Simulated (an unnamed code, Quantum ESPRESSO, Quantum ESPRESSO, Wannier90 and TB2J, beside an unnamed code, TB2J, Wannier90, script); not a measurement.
# NiS: exchange couplings from Wannier functions

Aim: the exchange couplings of NiS from a Wannier model by TB2J, checked against a sum over the plane-wave states themselves.

Program: Quantum ESPRESSO, Wannier90 and TB2J, beside the unnamed code. Level of theory: PBE with U = 6 eV on Ni, plane waves, collinear spins. Results are calculated unless marked as measured.

This account leaves out most program logs.

In doubt: couplings from runs with rigid moments are approximate, which bears on exchange couplings and what follows from them.

## (1) Starting point

Symmetry: P6_3mc, No. 186, hexagonal system. The conventional cell has a = 3.446 Å, b = 3.446 Å, c = 5.405 Å, α = 90.00°, β = 90.00°, γ = 120.00°. Nearest to Ni lie 6 S at 2.33 to 2.48 Å. S has 6 Ni at 2.33 to 2.48 Å nearest. Farther neighbours and most contacts between anions are not listed.

Coordinates:

```cif
data_structure
_symmetry_space_group_name_H-M 'P6_3mc'
_symmetry_Int_Tables_number 186
_cell_length_a 3.4456
_cell_length_b 3.4456
_cell_length_c 5.4050
_cell_angle_alpha 90.000
_cell_angle_beta 90.000
_cell_angle_gamma 120.000
_cell_volume 55.57
loop_
_atom_site_label
_atom_site_type_symbol
_atom_site_symmetry_multiplicity
_atom_site_Wyckoff_symbol
_atom_site_fract_x
_atom_site_fract_y
_atom_site_fract_z
_atom_site_occupancy
Ni1 Ni 2 a 0.00000 0.00000 0.00000 1
S1 S 2 b 0.33333 0.66667 0.27500 1
```

The cell is taken from the Crystallography Open Database. 

## (2) The magnetic state

Isotropic couplings come from the two spin channels of a collinear state, so this run has no spin–orbit coupling. It also sets the energy scale for the windows.

Starting order: signs +− on the magnetic atoms.

scf.in reads:

```
&control
  calculation = 'scf', prefix = 'w', outdir = './tmp', pseudo_dir = './pseudo'
/
&system
  ibrav = 0, nat = 4, ntyp = 3
  ecutwfc = 74
  occupations = 'smearing', smearing = 'fd', degauss = 0.003675
  nbnd = 31
  nspin = 2
  starting_magnetization(1) = 0.167
  starting_magnetization(2) = -0.167
/
&electrons
  conv_thr = 1e-09, mixing_beta = 0.4, mixing_mode = 'plain', electron_maxstep = 100
/
CELL_PARAMETERS angstrom
 3.44560000 0.00000000 0.00000000
 -1.72280000 2.98397713 0.00000000
 0.00000000 0.00000000 5.40500000
ATOMIC_SPECIES
 Ni1 1.0 Ni.upf
 Ni2 1.0 Ni.upf
 S 1.0 S.upf
ATOMIC_POSITIONS crystal
 Ni1 0.00000000 0.00000000 0.00000000
 Ni2 0.00000000 0.00000000 0.50000000
 S 0.33333333 0.66666667 0.27500000
 S 0.66666667 0.33333333 0.77500000
K_POINTS automatic
 6 6 3 0 0 0
HUBBARD ortho-atomic
 U Ni1-3d 6.0
 U Ni2-3d 6.0
```

Started as:

```console
OMP_NUM_THREADS=1 mpirun -n 2 pw.x -nk 2 -in scf.in > scf.out
```

The job ended (2 MPI ranks of Arm Neoverse V2, shared host).

Read from the output:

* Fermi energy: 12.88 eV
* magnetization: 0 μB
* absolute magnetization: 3.14 μB

Spin moment in the sphere by atom:

| atom | spin moment in the sphere (μB) |
| --- | --- |
| Ni1 | 1.38 |
| Ni2 | -1.38 |
| S3 | -0.02 |
| S4 | 0.02 |

The run ends antiferromagnetic, in the typed pattern.

## (3) Non-self-consistent run

This interface needs every point of a uniform mesh, without symmetry, and many empty states for the outer window.

nscf.in reads:

```
&control
  calculation = 'nscf', prefix = 'w', outdir = './tmp', pseudo_dir = './pseudo', verbosity = 'low'
/
&system
  ibrav = 0, nat = 4, ntyp = 3
  ecutwfc = 74
  occupations = 'smearing', smearing = 'fd', degauss = 0.003675
  nbnd = 40
  nspin = 2
  starting_magnetization(1) = 0.167
  starting_magnetization(2) = -0.167
  nosym = .true., noinv = .true.
/
&electrons
  conv_thr = 1e-09, mixing_beta = 0.4, mixing_mode = 'plain', electron_maxstep = 100, diago_full_acc = .true.
/
CELL_PARAMETERS angstrom
 3.44560000 0.00000000 0.00000000
 -1.72280000 2.98397713 0.00000000
 0.00000000 0.00000000 5.40500000
ATOMIC_SPECIES
 Ni1 1.0 Ni.upf
 Ni2 1.0 Ni.upf
 S 1.0 S.upf
ATOMIC_POSITIONS crystal
 Ni1 0.00000000 0.00000000 0.00000000
 Ni2 0.00000000 0.00000000 0.50000000
 S 0.33333333 0.66666667 0.27500000
 S 0.66666667 0.33333333 0.77500000
K_POINTS crystal
48
 0.0000000000 0.0000000000 0.0000000000 0.02083333
 0.0000000000 0.0000000000 0.3333333333 0.02083333
 0.0000000000 0.0000000000 0.6666666667 0.02083333
 ... (the rest of the uniform mesh)
HUBBARD ortho-atomic
 U Ni1-3d 6.0
 U Ni2-3d 6.0
```

Started as:

```console
OMP_NUM_THREADS=1 mpirun -n 2 pw.x -nk 2 -in nscf.in > nscf.out
```

## (4) The interface to Wannier90, spin up

Overlaps and projections are written for Wannier90; the same call with spin_component = 'down' serves the other channel.

pw2wan.in reads:

```
&inputpp
  outdir = './tmp', prefix = 'w', seedname = 'w_up'
  write_mmn = .true., write_amn = .true., spin_component = 'up'
/
```

Started as:

```console
OMP_NUM_THREADS=1 mpirun -n 2 pw2wannier90.x -in pw2wan.in > pw2wannier90_up.out
```

## (5) Another try

This run tests a mistake that is easy to make.

w_up.win reads:

```
num_wann = 19
num_bands = 32
exclude_bands = 1-8
dis_win_max = 26.58
dis_froz_max = 14.88
dis_num_iter = 100
dis_conv_tol = 1e-7
dis_mix_ratio = 0.8
num_iter = 0
conv_tol = 1e-6
conv_window = 4
num_print_cycles = 50
guiding_centres = true
write_hr = true
write_xyz = true
begin projections
f=0.000000,0.000000,0.000000:s;d
f=0.000000,0.000000,0.500000:s;d
f=0.333333,0.666667,0.275000:s;p
f=0.666667,0.333333,0.775000:s;p
end projections
begin unit_cell_cart
ang
 3.44560000 0.00000000 0.00000000
 -1.72280000 2.98397713 0.00000000
 0.00000000 0.00000000 5.40500000
end unit_cell_cart
begin atoms_frac
Ni 0.00000000 0.00000000 0.00000000
Ni 0.00000000 0.00000000 0.50000000
S 0.33333333 0.66666667 0.27500000
S 0.66666667 0.33333333 0.77500000
end atoms_frac
mp_grid = 4 4 3
begin kpoints
 0.0000000000 0.0000000000 0.0000000000
 0.0000000000 0.0000000000 0.3333333333
 0.0000000000 0.0000000000 0.6666666667
 ... (the rest of the uniform mesh)
end kpoints
```

Started as:

```console
OMP_NUM_THREADS=1 wannier90.x w_up > wannier90_bad.out
```

The run ended with an error.

The program's message: “w_up.amn has too many projections to be used without selecting a subset”

The fault put into the input: num_wann against the projections.

The number of functions must equal the number of projections that were written, unless a subset of them is selected.

## (6) Wannier90, spin up

The subspace is chosen for smoothness across the zone with the frozen states kept; with no localisation steps the functions are the projections of the trial orbitals on that subspace.

Edit w_up.win of step 5 so:

```diff
@@ -1,2 +1,2 @@
-num_wann = 19
+num_wann = 20
 num_bands = 32
```

Started as:

```console
OMP_NUM_THREADS=1 mpirun -n 2 wannier90.x w_up > wannier90_up.out
```

Hardware: 2 MPI ranks.

Wannier90's subspace iteration was stopped at its cap, which is common practice; the check of the interpolation is the first test of the model.

Numbers from this step:

```
gauge-invariant spread : 16.19 Å²
diagonal spread        : 0.2441 Å²
off-diagonal spread    : 8.911 Å²
total spread           : 25.35 Å²
```

Interpolated by postw90 (geninterp) along a path through the zone, the model misses the run's bands near the Fermi energy by 33 meV r.m.s. (113 meV at most).

## (7) Wannier90, spin down

w_dn.win is the same file as w_up.win; the overlaps are those of the other spin channel.

Started as:

```console
OMP_NUM_THREADS=1 mpirun -n 2 wannier90.x w_dn > wannier90_dn.out
```

Wannier90's subspace iteration was stopped at its cap, which is common practice; the check of the interpolation is the first test of the model.

This step gave:

| Item | Value |
| --- | --- |
| gauge-invariant spread | 16.19 Å² |
| diagonal spread | 0.2441 Å² |
| off-diagonal spread | 8.911 Å² |
| total spread | 25.35 Å² |

Interpolated by postw90 (geninterp) along a path through the zone, the model misses the run's bands near the Fermi energy by 33 meV r.m.s. (113 meV at most).

## (8) Couplings by TB2J, mesh 5×5×3

TB2J builds Green's functions from the two spin models and rotates the on-site exchange splitting of each magnetic atom.

Started as:

```console
OMP_NUM_THREADS=1 wann2J.py --posfile POSCAR --efermi 12.8839 --kmesh 5 5 3 --elements Ni --prefix_up w_up --prefix_down w_dn --emin -16.6 --nz 60 --rcut 8 --np 1 --output_path TB2J_results > tb2j.out
```

Hardware: 1 MPI rank.

exchange.out, its first lines:

```text
==========================================================================================
Information:
Exchange parameters generated by TB2J 0.9.22
 Input from collinear Wannier90 data.
 Tight binding data from ./.
 Prefix of wannier function files:w_up and w_dn.
Warning: Please check if the noise level of Wannier function Hamiltonian to make sure it is much smaller than the exchange values.

Wannier90 WS interpolation: global ndegen Wigner-Seitz weights (scheme 1).

==========================================================================================
Cell (Angstrom):
3.44560000  0.00000000  0.00000000
-1.72280000  2.98397713  0.00000000
0.00000000  0.00000000  5.40500000

==========================================================================================
Atoms:
(Note: charge and magmoms only count the wannier functions.)
Atom number        x             y             z       w_charge  w_magmom
Ni1             0.00000000    0.00000000    0.00000000    9.3260    1.1760
Ni2             0.00000000    0.00000000    2.70250000    9.3260   -1.1759
S1             -0.00000000    1.98931809    1.48637500    6.6740   -0.0686
S2              1.72280000    0.99465904    4.18887500    6.6740    0.0685
Total                                                    32.0000    0.0000

==========================================================================================
Orbitals used in decomposition:
The name of the orbitals for the decomposition:
Ni1 : ['orb_1', 'orb_2', 'orb_3', 'orb_4', 'orb_5', 'orb_6']
Ni2 : ['orb_1', 'orb_2', 'orb_3', 'orb_4', 'orb_5', 'orb_6']

==========================================================================================
Exchange:
    i      j          R        J_iso(meV)          vector          distance(A)
----------------------------------------------------------------------------------------
   Ni1   Ni2   (  0,   0,  -1) -2.7776   ( 0.000,  0.000, -2.703)  2.703
J_iso: -2.7776
Combined J tensor (meV) [J = Jiso*I + DMI_antisymmetric + Jani_symmetric]:
[[-2.778  0.     0.   ]
 [ 0.    -2.778  0.   ]
 [ 0.     0.    -2.778]]
----------------------------------------------------------------------------------------
   Ni1   Ni2   (  0,   0,   0) -2.7775   ( 0.000,  0.000,  2.703)  2.703
J_iso: -2.7775
Combined J tensor (meV) [J = Jiso*I + DMI_antisymmetric + Jani_symmetric]:
[[-2.777  0.     0.   ]
 [ 0.    -2.777  0.   ]
 [ 0.     0.    -2.777]]
----------------------------------------------------------------------------------------
   Ni2   Ni1   (  0,   0,   0) -2.7775   ( 0.000,  0.000, -2.703)  2.703
J_iso: -2.7775
Combined J tensor (meV) [J = Jiso*I + DMI_antisymmetric + Jani_symmetric]:
[[-2.777  0.     0.   ]
 [ 0.    -2.777  0.   ]
 [ 0.     0.    -2.777]]
----------------------------------------------------------------------------------------
   Ni2   Ni1   (  0,   0,   1) -2.7776   ( 0.000,  0.000,  2.703)  2.703
J_iso: -2.7776
Combined J tensor (meV) [J = Jiso*I + DMI_antisymmetric + Jani_symmetric]:
```

## (9) Couplings by TB2J, mesh 9×9×5

A finer mesh tests the convergence of the sums.

Started as:

```console
OMP_NUM_THREADS=1 wann2J.py --posfile POSCAR --efermi 12.8839 --kmesh 9 9 5 --elements Ni --prefix_up w_up --prefix_down w_dn --emin -16.6 --nz 60 --rcut 8 --np 1 --output_path TB2J_results > tb2j.out
```

From the coarser to the finer mesh the mean of the nearest shell goes from -2.78 to -2.81 meV.

## (10) The force theorem without a model

The same theorem can be summed over the plane-wave states with the whole exchange field, which needs no model and serves as the reference.

input.yaml reads:

```yaml
crystal:
  lattice:
    - [3.4456, 0.0, 0.0]
    - [-1.7228, 2.9839771313, 0.0]
    - [0.0, 0.0, 5.405]
  atoms:
    - { symbol: Ni, position: [0.0, 0.0, 0.0], spin: 2.0 }
    - { symbol: Ni, position: [0.0, 0.0, 0.5], spin: -2.0 }
    - { symbol: S, position: [0.3333333333, 0.6666666667, 0.275] }
    - { symbol: S, position: [0.6666666667, 0.3333333333, 0.775] }
magnetization:
  spin_polarized: true
kpoints:
  mp_grid: { grid: [6, 6, 3] }
scf:
  occupations: { method: fermi_dirac, width: 0.1 }
  max_iter: 120
hamiltonian:
  xc: pbe
  hubbard: { sites: [{ species: Ni, l: d, u_eff: 6.0 }] }
output:
  eigenstates:
    nscf_kmesh: { grid: [9, 9, 5] }
    top_band: c72
    exchange_couplings: { magnetic: [{ species: Ni }], moments: rigid }
```

Started as:

```console
dft run input.yaml --threads 2 --pin off --max-ram 5120MiB --backend cpu --events-out ev --progress --plain --runs-dir out
```

Elapsed: 42 s, on 2 threads; peak memory 0.6 GiB.

Both sets by shell (meV; means, or a range where the pairs of a shell differ clearly):

| pair | distance (Å) | pairs | TB2J | without a model |
| --- | --- | --- | --- | --- |
| Ni-Ni opposed | 2.703 | 4 | -2.81 | -9.41 |
| Ni-Ni | 3.446 | 12 | -0.129 to -0.102 | 0.654 |
| Ni-Ni opposed | 4.379 | 24 | -1.84 | -5.31 |
| Ni-Ni | 5.405 | 4 | 0.0655 | 0.179 |
| Ni-Ni | 5.968 | 12 | 0.0167 | 0.0381 |
| Ni-Ni | 6.410 | 24 | 0.0994 | 0.279 |
| Ni-Ni opposed | 6.551 | 24 | -0.015 to 0.0142 | -0.0258 to 0.0471 |
| Ni-Ni | 6.891 | 12 | -0.0998 to -0.0583 | -0.293 |

## (11) What came out

```
J of Ni-Ni opposed at 2.703 Å, TB2J (E = −Σ J e·e, ordered pairs) : -2.81 meV
J of Ni-Ni opposed at 2.703 Å, without a model                    : -9.41 meV
r.m.s. difference over the listed pairs                           : 67 % of the reference
```

In words: For the strongest shell of the reference, Ni-Ni opposed at 2.703 Å, TB2J gives -2.81 meV and the sum without a model -9.41 meV; over all listed pairs the two differ by 67 % of the reference (r.m.s.). The TB2J set misses by more than a quarter, so it isn't confirmed. TB2J takes the on-site part of the exchange splitting and leaves out spin-dependent hoppings, so its couplings hang on the Wannier functions; known faults of TB2J with misplaced Wannier centres can add to a miss. The reference is free of that choice, but its convergence in the mesh wasn't tested. Potentials (norm-conserving and PAW), meshes and smearings (0.05 and 0.1 eV) differ too, and the largest site moments are 1.38 and 1.38 μB. Both rotate rigid moments at a frozen potential, which can miss size and sign. The typed state was kept; it was not shown to be the lowest, and a real sample may order otherwise.

[Logs and program files are shortened in this print: banners, set-up blocks, solver, clock and traceback lines can be left out without a mark of their own.]

[Logs are printed without paths, hosts, clocks, repeated set-up lines and the standing remarks that a program may print on its own settings, such as how far it seeks lower states.]

[Hosts, paths, dates, database ids (printed as entryN), source tags and the programs' standing remarks are cut or masked in the printed files.]

[Where a cell is said to come from a database of computed structures, the database is the Materials Project.]

[Lattice constants of own cells that a recipe calls measured were typed without a cited source.]

[This study's Quantum ESPRESSO runs used version 7.5.]
